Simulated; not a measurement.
**Collinear magnetic orders of hypothetical MnTlO2**

Wanted: the moments of hypothetical MnTlO2 and the energy of each order that was tried.

Program: an electronic-structure code. Level of theory: LDA with U = 4 eV on Mn d; plane-wave spin-polarised DFT, collinear, default PAW files, relaxation of atoms and cell. Results are calculated unless marked as measured.

This is a report of a sequence of runs, with most program output left out.

## (1) Starting point

It takes space group P-3m1 (No. 164, trigonal). Conventional cell: a = 3.611 Å, b = 3.611 Å, c = 6.983 Å, α = 90.00°, β = 90.00°, γ = 120.00°. Nearest to Mn lie 6 O at 2.45 Å. Tl has 6 O at 3.04 Å nearest. Nearest to O lie 3 Mn at 2.45 Å. invented: TlCrTe2 (P-3m1) with Mn for Cr, O for Te. Farther neighbours and most contacts between anions are not listed.

## (2) A first, coarse relaxation

Lattice and positions are set free, within the symmetry that the program keeps.

The input, input.yaml:

```yaml
crystal:
  lattice:
    - [3.610625, 0.0, 0.0]
    - [-1.805312, 3.126893, 0.0]
    - [0.0, 0.0, 6.983358]
  atoms:
    - { symbol: Mn, position: [0.0, 0.0, 0.5], spin: 4.5 }
    - { symbol: Tl, position: [0.0, 0.0, 0.0] }
    - { symbol: O, position: [0.66666667, 0.33333333, 0.68330262] }
    - { symbol: O, position: [0.33333333, 0.66666667, 0.31669738] }
magnetization:
  spin_polarized: true
kpoints:
  mp_grid: { grid: [6, 6, 2] }
hamiltonian:
  xc: lda
  hubbard: { sites: [{ species: Mn, l: d, u_eff: 4.0 }] }
scf:
  occupations: { method: fermi_dirac, width: 0.1 }
  lower_state_search: "off"
relax:
  adjacent_minimum: "off"
  f_tol: 0.05
  max_steps: 40
  cell: { stress_tol: 0.5 }
```

Run with:

```
dft run input.yaml --threads 2 --pin off --max-ram 5120MiB --backend cpu --events-out ev --progress --plain --runs-dir out
```

It took 20 s on 2 threads of Arm Neoverse V1, shared host; peak memory 0.4 GiB; 38 s of CPU time.

Step by step:

| step | energy less that of the first step (eV) | largest force component (eV/Å) | pressure (GPa) | volume (Å³) |
| --- | --- | --- | --- | --- |
| 1 | 0.0000 | 1.1567 | -19.48 | 78.84 |
| 2 | -1.4372 | 0.9771 | -17.99 | 68.24 |
| 3 | -2.4844 | 0.5267 | -11.85 | 59.20 |
| 4 | -2.8910 | 0.0658 | 0.56 | 52.17 |
| 5 | -2.9193 | 0.2288 | 2.23 | 51.89 |
| 6 | -2.9228 | 0.0976 | -0.76 | 52.72 |
| 7 | -2.9247 | 0.0005 | -0.04 | 52.52 |
| 8* | -2.9052 | 0.0013 | -0.68 | 52.52 |
| 9 | -2.9072 | 0.0018 | 0.04 | 52.20 |
| 10* | -2.9060 | 0.0018 | 0.02 | 52.20 |

Relaxation steps marked * repeat the geometry before them on a plane-wave basis chosen anew for their cell, so energy and pressure can jump there.

The run keeps the 12 symmetry operations that it works with, so distortions that break them were not tested.

| cell as run | before | after | change |
| --- | --- | --- | --- |
| a (Å) | 3.611 | 3.043 | -15.7 % |
| b (Å) | 3.611 | 3.043 | -15.7 % |
| c (Å) | 6.983 | 6.509 | -6.8 % |
| volume (Å³/atom) | 19.71 | 13.05 | -33.8 % |

The atoms that moved most (Å, as changes of fractional coordinates times the final cell):

| atom | dx | dy | dz | length |
| --- | --- | --- | --- | --- |
| O3 | 0.000 | 0.000 | -0.203 | 0.203 |
| O4 | 0.000 | 0.000 | 0.203 | 0.203 |

The relaxation ends with a largest force component of 0.0018 eV/Å and a pressure of 0.02 GPa.

## (3) Relaxation

This relaxation starts from the cell in which the run before ended, with a plane-wave basis chosen for that cell.

input.yaml, the sections that differ from step 2:

```yaml
crystal:
  lattice:
    - [3.04309545, -2.4e-07, 0.0]
    - [-1.52154751, 2.63539808, 0.0]
    - [0.0, 0.0, 6.50856779]
  atoms:
    - { symbol: Mn, position: [0.0, 0.0, 0.5], spin: 4.5 }
    - { symbol: Tl, position: [0.0, 0.0, 0.0] }
    - { symbol: O, position: [0.66666667, 0.33333333, 0.65218284] }
    - { symbol: O, position: [0.33333333, 0.66666667, 0.34781716] }
kpoints:
  mp_grid: { grid: [8, 8, 4] }
relax:
  adjacent_minimum: "off"
  f_tol: 0.01
  max_steps: 60
  cell: {}
# magnetization, hamiltonian, scf: as in step 2
```

It took 21 s on 2 threads; peak memory 0.44 GiB; 39 s of CPU time.

Relaxation path:

| step | energy less that of the first step (eV) | largest force component (eV/Å) | pressure (GPa) | volume (Å³) |
| --- | --- | --- | --- | --- |
| 1 | 0.0000 | 0.0783 | 0.33 | 52.20 |
| 2 | 0.0008 | 0.0075 | -0.46 | 52.64 |
| 3 | -0.0002 | 0.0112 | -0.08 | 52.46 |
| 4 | -0.0002 | 0.0095 | -0.06 | 52.45 |
| 5 | -0.0003 | 0.0015 | 0.01 | 52.44 |
| 6* | -0.0011 | 0.0015 | 0.04 | 52.44 |

Relaxation steps marked * repeat the geometry before them on a plane-wave basis chosen anew for their cell, so energy and pressure can jump there.

Forces are held to the 12 operations that the run works with; a distortion that breaks them can't arise in this run.

| conventional cell, symmetrised | before | after | change |
| --- | --- | --- | --- |
| a (Å) | 3.043 | 3.050 | +0.2 % |
| b (Å) | 3.043 | 3.050 | +0.2 % |
| c (Å) | 6.509 | 6.508 | -0.0 % |
| volume (Å³/atom) | 13.05 | 13.11 | +0.5 % |

The atoms that moved most (Å, as changes of fractional coordinates times the final cell):

| atom | dx | dy | dz | length |
| --- | --- | --- | --- | --- |
| O4 | 0.000 | 0.000 | 0.010 | 0.010 |
| O3 | 0.000 | 0.000 | -0.010 | 0.010 |

Final coordinates:

```cif
data_structure
_symmetry_space_group_name_H-M 'P 1'
_symmetry_Int_Tables_number 1
_cell_length_a 3.0504
_cell_length_b 3.0504
_cell_length_c 6.5079
_cell_angle_alpha 90.000
_cell_angle_beta 90.000
_cell_angle_gamma 120.000
_cell_volume 52.44
loop_
_atom_site_label
_atom_site_type_symbol
_atom_site_fract_x
_atom_site_fract_y
_atom_site_fract_z
_atom_site_occupancy
Mn1 Mn 0.00000 0.00000 0.50000 1
Tl2 Tl 0.00000 0.00000 0.00000 1
O3 O 0.66667 0.33333 0.65061 1
O4 O 0.33333 0.66667 0.34939 1
```

The relaxation ends with a largest force component of 0.0015 eV/Å and a pressure of 0.04 GPa.

## (4) Start 1: ferro +

The density is converged from the given moments; the state reached depends on that start.

All moments start parallel, the simplest order.

input.yaml, the sections that differ from step 3:

```yaml
crystal:
  lattice:
    - [3.05042748, -2.4e-07, 0.0]
    - [-1.52521353, 2.64174782, 0.0]
    - [0.0, 0.0, 6.50788396]
  atoms:
    - { symbol: Mn, position: [0.0, 0.0, 0.5], spin: 4.5 }
    - { symbol: Tl, position: [0.0, 0.0, 0.0] }
    - { symbol: O, position: [0.66666667, 0.33333333, 0.6506082] }
    - { symbol: O, position: [0.33333333, 0.66666667, 0.3493918] }
scf:
  occupations: { method: fermi_dirac, width: 0.1 }
checkpoint:
  write: ground.run
  compress: false
  write_wavefunctions: false
  write_every: 100000
output:
  write_density: true
  write_potential: true
  elf: true
  volumetric_format: npy
# magnetization, kpoints, hamiltonian: as in step 3
# relax: removed
```

Elapsed: 1.9 min, on 2 threads; peak memory 0.83 GiB; 3.6 min of CPU time.

Site moment by atom:

| atom | site moment (μB) |
| --- | --- |
| Mn1 | 3.46 |
| Tl2 | 0.03 |
| O3 | -0.12 |
| O4 | -0.12 |

The run ends ferromagnetic, with moments up to 3.46 μB.

Spin density in the ac plane at fractional y = 0.000, with atoms of Mn and Tl within 0.2 Å of it.

Ten even steps from '0' (0.0 e/Å³) to '9' (7.8 e/Å³), each cell a mean:
```
0000000000000000
0000000000000000
0000000000000000
0000000000000000
0000000000000000
0000000000000000
0000000000000000
0000000000000000
0000000000000000
1100000000000001
6421000000000124
9741000000000147
7631000000000136
2210000000000012
0000000000000000
0000000000000000
0000000000000000
0000000000000000
0000000000000000
0000000000000000
0000000000000000
0000000000000000
0000000000000000
0000000000000000
```
Columns run along a (3.1 Å), rows up along c (6.5 Å). Atoms in or near the plane, at fractional coordinates: Mn at (0.00, 0.50), Tl at (0.00, 0.00).

Valence density in the ac plane at fractional y = 0.000, with atoms of Mn and Tl within 0.2 Å of it. It is the smooth field of the valence electrons, not physical close to the nuclei.

Ten steps, logarithmic in the rise over the least value, from '_' (0 e/Å³) to '@' (27 e/Å³), each cell a mean:
```
##****++--::..______..::--++****
++++++==--::..______..::--==++++
====--::....__________....::--==
::::....__________________....::
________________________________
________________________________
______________......____________
__________..............________
--::::......................::::
**++==--..................--==++
%%%%##++::..............::++##%%
@@@@%%**--....______....--**%%@@
@@@@##++--....______....--++##@@
##**++--::..............::--++**
----::......................::--
....______..............______..
____________..........__________
________________________________
________________________________
........__________________......
------::..______________..::----
++++==--::....______....::--==++
******++--::..______..::--++****
####**++==::..______..::==++**##
```
Columns run along a (3.1 Å), rows up along c (6.5 Å). Atoms in or near the plane, at fractional coordinates: Mn at (0.00, 0.50), Tl at (0.00, 0.00).

ELF in the ac plane at fractional y = 0.000, with atoms of Mn and Tl within 0.2 Å of it. It is the smooth field of the valence electrons, not physical close to the nuclei.

Values, 24 rows by 16 columns, each cell a mean:
```
0.02 0.02 0.09 0.26 0.40 0.39 0.32 0.24 0.19 0.24 0.32 0.39 0.40 0.26 0.09 0.02
0.14 0.17 0.27 0.38 0.41 0.36 0.28 0.20 0.16 0.20 0.28 0.36 0.41 0.38 0.27 0.17
0.38 0.40 0.41 0.40 0.35 0.28 0.20 0.14 0.11 0.14 0.20 0.28 0.35 0.40 0.41 0.40
0.38 0.37 0.34 0.28 0.22 0.15 0.10 0.08 0.07 0.08 0.10 0.15 0.22 0.28 0.34 0.37
0.23 0.22 0.18 0.14 0.11 0.09 0.09 0.11 0.12 0.11 0.09 0.09 0.11 0.14 0.18 0.22
0.09 0.09 0.08 0.08 0.10 0.16 0.24 0.32 0.35 0.32 0.24 0.16 0.10 0.08 0.08 0.09
0.07 0.08 0.08 0.11 0.18 0.32 0.45 0.54 0.56 0.54 0.45 0.31 0.18 0.11 0.08 0.08
0.10 0.10 0.10 0.13 0.22 0.39 0.54 0.62 0.64 0.62 0.54 0.39 0.22 0.13 0.10 0.10
0.29 0.25 0.18 0.13 0.16 0.31 0.49 0.59 0.62 0.59 0.49 0.31 0.16 0.13 0.18 0.25
0.58 0.54 0.41 0.24 0.14 0.18 0.32 0.44 0.47 0.44 0.32 0.18 0.14 0.24 0.41 0.54
0.81 0.77 0.66 0.45 0.22 0.12 0.16 0.22 0.24 0.22 0.16 0.12 0.22 0.45 0.66 0.77
0.90 0.87 0.76 0.56 0.29 0.12 0.10 0.11 0.11 0.11 0.10 0.12 0.29 0.56 0.76 0.87
0.85 0.82 0.71 0.50 0.25 0.12 0.12 0.16 0.17 0.16 0.13 0.12 0.25 0.50 0.71 0.82
0.65 0.61 0.48 0.29 0.15 0.15 0.27 0.38 0.41 0.38 0.27 0.15 0.15 0.29 0.48 0.61
0.35 0.31 0.22 0.14 0.15 0.28 0.46 0.56 0.59 0.57 0.46 0.28 0.15 0.14 0.22 0.31
0.14 0.13 0.11 0.12 0.21 0.39 0.54 0.63 0.65 0.63 0.54 0.39 0.21 0.12 0.11 0.13
0.08 0.08 0.09 0.12 0.20 0.34 0.48 0.56 0.59 0.56 0.48 0.34 0.20 0.12 0.09 0.08
0.08 0.08 0.08 0.08 0.12 0.20 0.30 0.39 0.42 0.39 0.30 0.20 0.12 0.08 0.08 0.08
0.18 0.17 0.14 0.11 0.09 0.09 0.12 0.16 0.18 0.16 0.12 0.09 0.09 0.11 0.14 0.17
0.35 0.34 0.30 0.25 0.19 0.13 0.09 0.08 0.07 0.08 0.09 0.13 0.19 0.25 0.30 0.34
0.42 0.42 0.41 0.38 0.32 0.24 0.17 0.11 0.09 0.11 0.17 0.24 0.32 0.38 0.41 0.42
0.21 0.24 0.33 0.40 0.41 0.34 0.27 0.19 0.15 0.19 0.27 0.34 0.41 0.40 0.33 0.24
0.03 0.04 0.12 0.28 0.41 0.39 0.31 0.23 0.19 0.23 0.31 0.39 0.41 0.28 0.12 0.04
0.08 0.01 0.04 0.20 0.38 0.40 0.33 0.24 0.20 0.24 0.33 0.40 0.38 0.20 0.04 0.01
```
Columns run along a (3.1 Å), rows up along c (6.5 Å). Atoms in or near the plane, at fractional coordinates: Mn at (0.00, 0.50), Tl at (0.00, 0.00).

## (5) Start 2: antiferro q=(0,1/2,0) +−

Wavevectors q are in fractions of the reciprocal vectors of the first cell as typed.

Opposed moments come next; the k mesh has the same density, so that energies compare.

To compare like with like, the orbital state of the lowest run so far is carried over.

The cell is doubled to 8 atoms to hold this order.

The input, input.yaml:

```yaml
crystal:
  lattice:
    - [3.05042748, -2.4e-07, 0.0]
    - [-3.05042706, 5.28349564, 0.0]
    - [0.0, 0.0, 6.50788396]
  atoms:
    - { symbol: Mn, position: [0.0, 0.0, 0.5], spin: 4.5 }
    - { symbol: Mn, position: [0.0, 0.5, 0.5], spin: -4.5 }
    - { symbol: Tl, position: [0.0, 0.0, 0.0] }
    - { symbol: Tl, position: [0.0, 0.5, 0.0] }
    - { symbol: O, position: [0.66666667, 0.166666665, 0.6506082] }
    - { symbol: O, position: [0.66666667, 0.666666665, 0.6506082] }
    - { symbol: O, position: [0.33333333, 0.333333335, 0.3493918] }
    - { symbol: O, position: [0.33333333, 0.833333335, 0.3493918] }
magnetization:
  spin_polarized: true
kpoints:
  mp_grid: { grid: [8, 4, 4] }
hamiltonian:
  xc: lda
  hubbard:
    occupation_matrices:
      a0_more:
        matrix:
          - [0.9913, 0.0, 0.0, 0.0, 0.0]
          - [0.0, 0.8644, 0.0, 0.0, 0.115]
          - [0.0, 0.0, 0.8644, 0.115, 0.0]
          - [0.0, 0.0, 0.115, 0.8911, 0.0]
          - [0.0, 0.115, 0.0, 0.0, 0.8911]
      a0_less:
        matrix:
          - [0.0617, 0.0, 0.0, 0.0, 0.0]
          - [0.0, 0.1375, 0.0, 0.0, -0.0683]
          - [0.0, 0.0, 0.1375, -0.0683, 0.0]
          - [0.0, 0.0, -0.0683, 0.1269, 0.0]
          - [0.0, -0.0683, 0.0, 0.0, 0.1269]
    sites:
      - { site: 0, l: d, u_eff: 4.0, starting_ns: [{ spin: up, occupation_matrix: a0_more }, { spin: down, occupation_matrix: a0_less }] }
      - { site: 1, l: d, u_eff: 4.0, starting_ns: [{ spin: up, occupation_matrix: a0_less }, { spin: down, occupation_matrix: a0_more }] }
scf:
  occupations: { method: fermi_dirac, width: 0.1 }
  lower_state_search: "off"
checkpoint:
  write: ground.run
  compress: false
  write_wavefunctions: false
  write_every: 100000
```

Run time: 42 s. Hardware: 2 threads; peak memory 0.74 GiB; 83 s of CPU time.

Site moment by atom:

| atom | site moment (μB) |
| --- | --- |
| Mn1 | 3.39 |
| Mn2 | -3.39 |
| Tl3 | 0.00 |
| Tl4 | 0.00 |
| O5 | 0.00 |
| O6 | 0.00 |
| O7 | 0.00 |
| O8 | 0.00 |

The program warns that the typed orbital occupations were not kept in this run.

The run ends antiferromagnetic, with moments up to 3.39 μB, 18.5 meV an atom above the first run in free energy.

## (6) Ranking

Lowest of the starts tried; no proof of the ground state. Ranking, by row:

| typed order | final state | order kept | energy over the lowest (meV an atom) | energy (meV a magnetic atom) | largest moment (μB) | net moment (μB a cell) | atoms |
| --- | --- | --- | --- | --- | --- | --- | --- |
| ferro + | ferromagnetic | yes | 0 | 0 | 3.463 | 3.828 | 4 |
| antiferro q=(0,1/2,0) +- | antiferromagnetic | yes | 18.49 | 73.95 | 3.389 | 0 | 8 |

## (7) Results

```
lowest state found                : ferromagnetic (typed ferro +)
largest site moment in that state : 3.46 μB
net moment a cell in that state   : 3.83 μB
next state                        : antiferromagnetic, 74.0 meV a magnetic atom higher
```

**Reading.** Of the runs that finished, the ferromagnetic state from the start «ferro +» lies lowest, with moments up to 3.46 μB, 74 meV a magnetic atom below the next, an antiferromagnetic state. The moments on Mn change by no more than 3 % between the orders, so they keep their size. Some runs did not keep the orbital occupations they were started from; how far that moves their energies was not tested. Over both relaxations the volume changed by -33.5 %. The shortest Mn–Mn distance went from 3.61 to 3.05 Å.

**Limits.** Only free energies at a smearing of 0.1 eV are compared; with states at the Fermi level the differences shift at zero width. Only the starts of this study were tried; further patterns, canted and longer-period orders are not in the ranking. This state has no gap, for one spin at least. Whether the real crystal is a metal was not checked: correlation or a distortion that this level or cell lacks can open a gap in such compounds, and a U can create order in a metal. The compound is invented; its stability against other structures was not tested.

[Logs and program files are shortened in this print: banners, set-up blocks, solver, clock and traceback lines can be left out without a mark of their own.]

[Logs are printed without paths, hosts, clocks, repeated set-up lines and the standing remarks that a program may print on its own settings, such as how far it seeks lower states.]

[Hosts, paths, dates, database ids (printed as entryN), source tags and the programs' standing remarks are cut or masked in the printed files.]

[Where a cell is said to come from a database of computed structures, the database is the Materials Project.]
